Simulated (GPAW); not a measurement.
# Quasiparticle gap of CuI (P4/nmm) in GPAW

How does a plane-wave GW calculation on CuI (P4/nmm) run from the first input to the gap?

Method: LDA and many-body steps on it, plane waves, in GPAW 26.7.0.

Report form: the programs' logs are mostly left out.

**1. The starting structure**

The structure is tetragonal, space group P4/nmm (No. 129). The conventional cell has a = 4.090 Å, b = 4.090 Å, c = 6.551 Å, α = 90.00°, β = 90.00°, γ = 90.00°. Nearest to Cu lie 4 I at 2.65 Å and 4 Cu at 2.89 Å. I has 4 Cu at 2.65 Å nearest. Farther neighbours and most contacts between anions are not listed.

Structure file:

```
Cu I
1.0
     4.09020    0.00000    0.00000
     0.00000    4.09020    0.00000
     0.00000    0.00000    6.55146
Cu I
2 2
Direct
  0.50000 0.50000 0.00000
  0.00000 0.00000 0.00000
  0.50000 0.00000 0.25697
  0.00000 0.50000 0.74303
```

The cell and positions are those that the Materials Project relaxed with its own functionals (PBE, PBE+U or r2SCAN), kept fixed. This is not the form that CuI usually takes at ambient conditions. Spin-orbit coupling is left out unless a step names it.

**2. Ground state**

This step: GPAW 26.7.0; DFT, LDA, plane waves, PAW.

The ground-state density comes first.

The input, run.py:

```python
import json
import numpy as np
from gpaw.mpi import world
from ase import Atoms
from gpaw import GPAW, PW, FermiDirac

atoms = Atoms(['Cu', 'Cu', 'I', 'I'],
    cell=[[4.0901961900, 0.0000000000, 0.0000000000],
      [0.0000000000, 4.0901961900, 0.0000000000],
      [0.0000000000, 0.0000000000, 6.5514580400]],
    scaled_positions=[[0.5000000000, 0.5000000000, 0.0000000000],
      [0.0000000000, 0.0000000000, 0.0000000000],
      [0.5000000000, 0.0000000000, 0.2569656400],
      [0.0000000000, 0.5000000000, 0.7430343600]],
    pbc=(True, True, True))
calc = GPAW(mode=PW(600),
    xc='LDA',
    kpts={'size': (6, 6, 4), 'gamma': True},
    occupations=FermiDirac(0.001),
    nbands=-8,
    convergence={'density': 1e-6, 'bands': -3},
    maxiter=100,
    txt='gs.txt')
atoms.calc = calc
res = {'energy': atoms.get_potential_energy()}
kpts = calc.get_ibz_k_points()
res['kpts'] = kpts
res['eigenvalues'] = [calc.get_eigenvalues(kpt=k) for k in range(len(kpts))]
res['n_electrons'] = calc.get_number_of_electrons()
calc.write('gs.gpw')

if world.rank == 0:
    with open('result.json', 'w') as f:
        json.dump(res, f, default=lambda x: x.tolist())
```

Run with:

```console
mpirun -n 4 gpaw python run.py
```

It took 16 s on 4 MPI ranks of Arm Neoverse V1, shared host; peak memory 0.79 GiB; 62 s of CPU time.

This step gave:

| Quantity | Value |
| --- | --- |
| total energy | -13.64 eV |
| gap | 1.411 eV |
| k of the valence top | 0, 0, 0 |
| k of the conduction bottom | 0, 0, 0 |
| least direct gap | 1.411 eV |

The gap is direct, at Γ.

**3. Empty states on the mesh, 4×4×2 mesh, 97 bands**

The sums over transitions need many empty states on a uniform mesh; this step solves for them.

The input, run.py:

```python
import json
import numpy as np
from gpaw.mpi import world
from gpaw import GPAW

calc = GPAW('gs.gpw').fixed_density(kpts={'size': (4, 4, 2), 'gamma': True},
    nbands=113,
    convergence={'bands': 97},
    txt='nscf.txt')
calc.write('full.gpw', mode='all')
res = {}
kpts = calc.get_ibz_k_points()
res['kpts'] = kpts
res['eigenvalues'] = [calc.get_eigenvalues(kpt=k) for k in range(len(kpts))]
res['n_electrons'] = calc.get_number_of_electrons()

if world.rank == 0:
    with open('result.json', 'w') as f:
        json.dump(res, f, default=lambda x: x.tolist())
```

Run with:

```console
mpirun -n 4 gpaw python run.py
```

Run time: 43 s. Hardware: 4 MPI ranks; peak memory 0.93 GiB.

This step gave:

```
gap                                                           : 1.411 eV
k of the valence top                                          : 0, 0, 0
k of the conduction bottom                                    : 0, 0, 0
least direct gap                                              : 1.411 eV
k points computed                                             : 12
lowest point of the top converged band, above the valence top : 40.40 eV
```

On this mesh the gap is 1.411 eV.

**4. Screening and self-energy, 4×4×2 mesh, 87 bands, screening to 50 eV**

G0W0 replaces the xc potential by the self-energy, built once from these orbitals. Only a window of levels is corrected, while the sums run over the empty bands that the input names.

This step: G0W0 on LDA, plane waves, PAW.

The input, run.py:

```python
import json
import numpy as np
from gpaw.mpi import world
from gpaw.response.g0w0 import G0W0

gw = G0W0('full.gpw',
    filename='gw',
    kpts=[0],
    bands=(16, 20),
    ecut=50,
    nbands=87,
    integrate_gamma='WS',
    ppa=True)
gw.calculate()
res = {mode: {k: v for k, v in r.items() if k != 'sigma_eskwn'}
       for mode, r in gw.all_results.items()}

if world.rank == 0:
    with open('result.json', 'w') as f:
        json.dump(res, f, default=lambda x: x.tolist())
```

Run with:

```console
mpirun -n 4 gpaw python run.py
```

Wall time 40 s (4 MPI ranks); peak memory 1.2 GiB.

Numbers from this step:

| Item | Value |
| --- | --- |
| G0W0 gap on the points computed | 3.003 eV |
| least direct G0W0 gap on the computed points | 3.003 eV |
| Z at the valence top | 0.7639 |
| Z at the conduction bottom | 0.8192 |
| starting gap on the mesh | 1.411 eV |
| k of the valence top | 0, 0, 0 |
| k of the conduction bottom | 0, 0, 0 |

The gap on the mesh goes from 1.41 eV to 3.00 eV, a correction of +1.59 eV.

Limits: finite bands, cutoff and mesh; d shell near the gap, gap tends to lie low; no spin-orbit coupling; coarse k mesh. v1 is the top filled band, c1 the lowest empty one. The levels before and after the correction (eV, zero at the valence-band top of each column):

```csv
,conduction bottom,valence top
Kohn-Sham,1.41,0.00
G0W0,3.00,0.00
```

|  | level | energy (eV) |
| --- | --- | --- |
| Kohn-Sham | Γ v2-v1 | 0.000 |
| Kohn-Sham | Γ c1 | 1.411 |
| Kohn-Sham | Γ c2 | 2.992 |
| G0W0 | Γ v2-v1 | 0.000 |
| G0W0 | Γ c1 | 3.003 |
| G0W0 | Γ c2 | 4.579 |

**5. Where the time went**

Times are wall times on 4 MPI ranks of Arm Neoverse V1, shared host, good to a factor of about two.

```
                     step  time  share  memory (GiB)
             ground state  16 s   16 %          0.79
 empty states on the mesh  43 s   44 %          0.93
screening and self-energy  40 s   40 %           1.2
```

**6. Results**

| Quantity | Value |
| --- | --- |
| LDA gap | 1.41 eV, direct |
| G0W0 gap on the mesh | 3.00 eV |
| GW settings | 4×4×2 mesh, 87 bands, screening to 50 eV, Godby-Needs plasmon pole |
| known limits | not at the basis limit; d shell near the gap, gap tends to lie low; no spin-orbit coupling; coarse k mesh |

In words: G0W0 moves the gap on the mesh from 1.41 eV to 3.00 eV (+1.59 eV), with Z of 0.76 and 0.82 at the edges. Only 1 of the mesh's irreducible points was corrected, so a valley elsewhere could overtake. Bands and cutoff are finite, so the gap is not at the basis limit. The miss can reach some tenths of an eV and take either sign; the mesh is an error of its own. These stock PAW sets were not made for GW; the filled d or f shell of I lies in the frozen core, which bears on start and correction. In the G0W0 run levels were corrected at 1 k point alone, so a gap called «on the mesh» is the least over those, and an edge elsewhere would be missed. The 4×4×2 mesh is coarse for this cell, which bears on the long-range parts of exchange and screening. A d shell, filled or nearly so, lies near the gap. One-shot GW converges very slowly in bands there, not always from below, and on a semilocal start the gap tends to come out low; starts rich in exact exchange can overshoot instead. The many-body steps are scalar-relativistic: spin-orbit coupling is not in them.

[Paths, hosts, dates, memory and timing lines, banners, echoed tables and standing remarks are left out of the program output.]

[Logs are printed without paths, hosts, clocks, repeated set-up lines and the standing remarks that a program may print on its own settings, such as how far it seeks lower states.]

[Runs of the session that timed out or met a known fault of the program may be left out.]

[Hosts, paths, dates, database ids (printed as entryN), source tags and the programs' standing remarks are cut or masked in the printed files.]
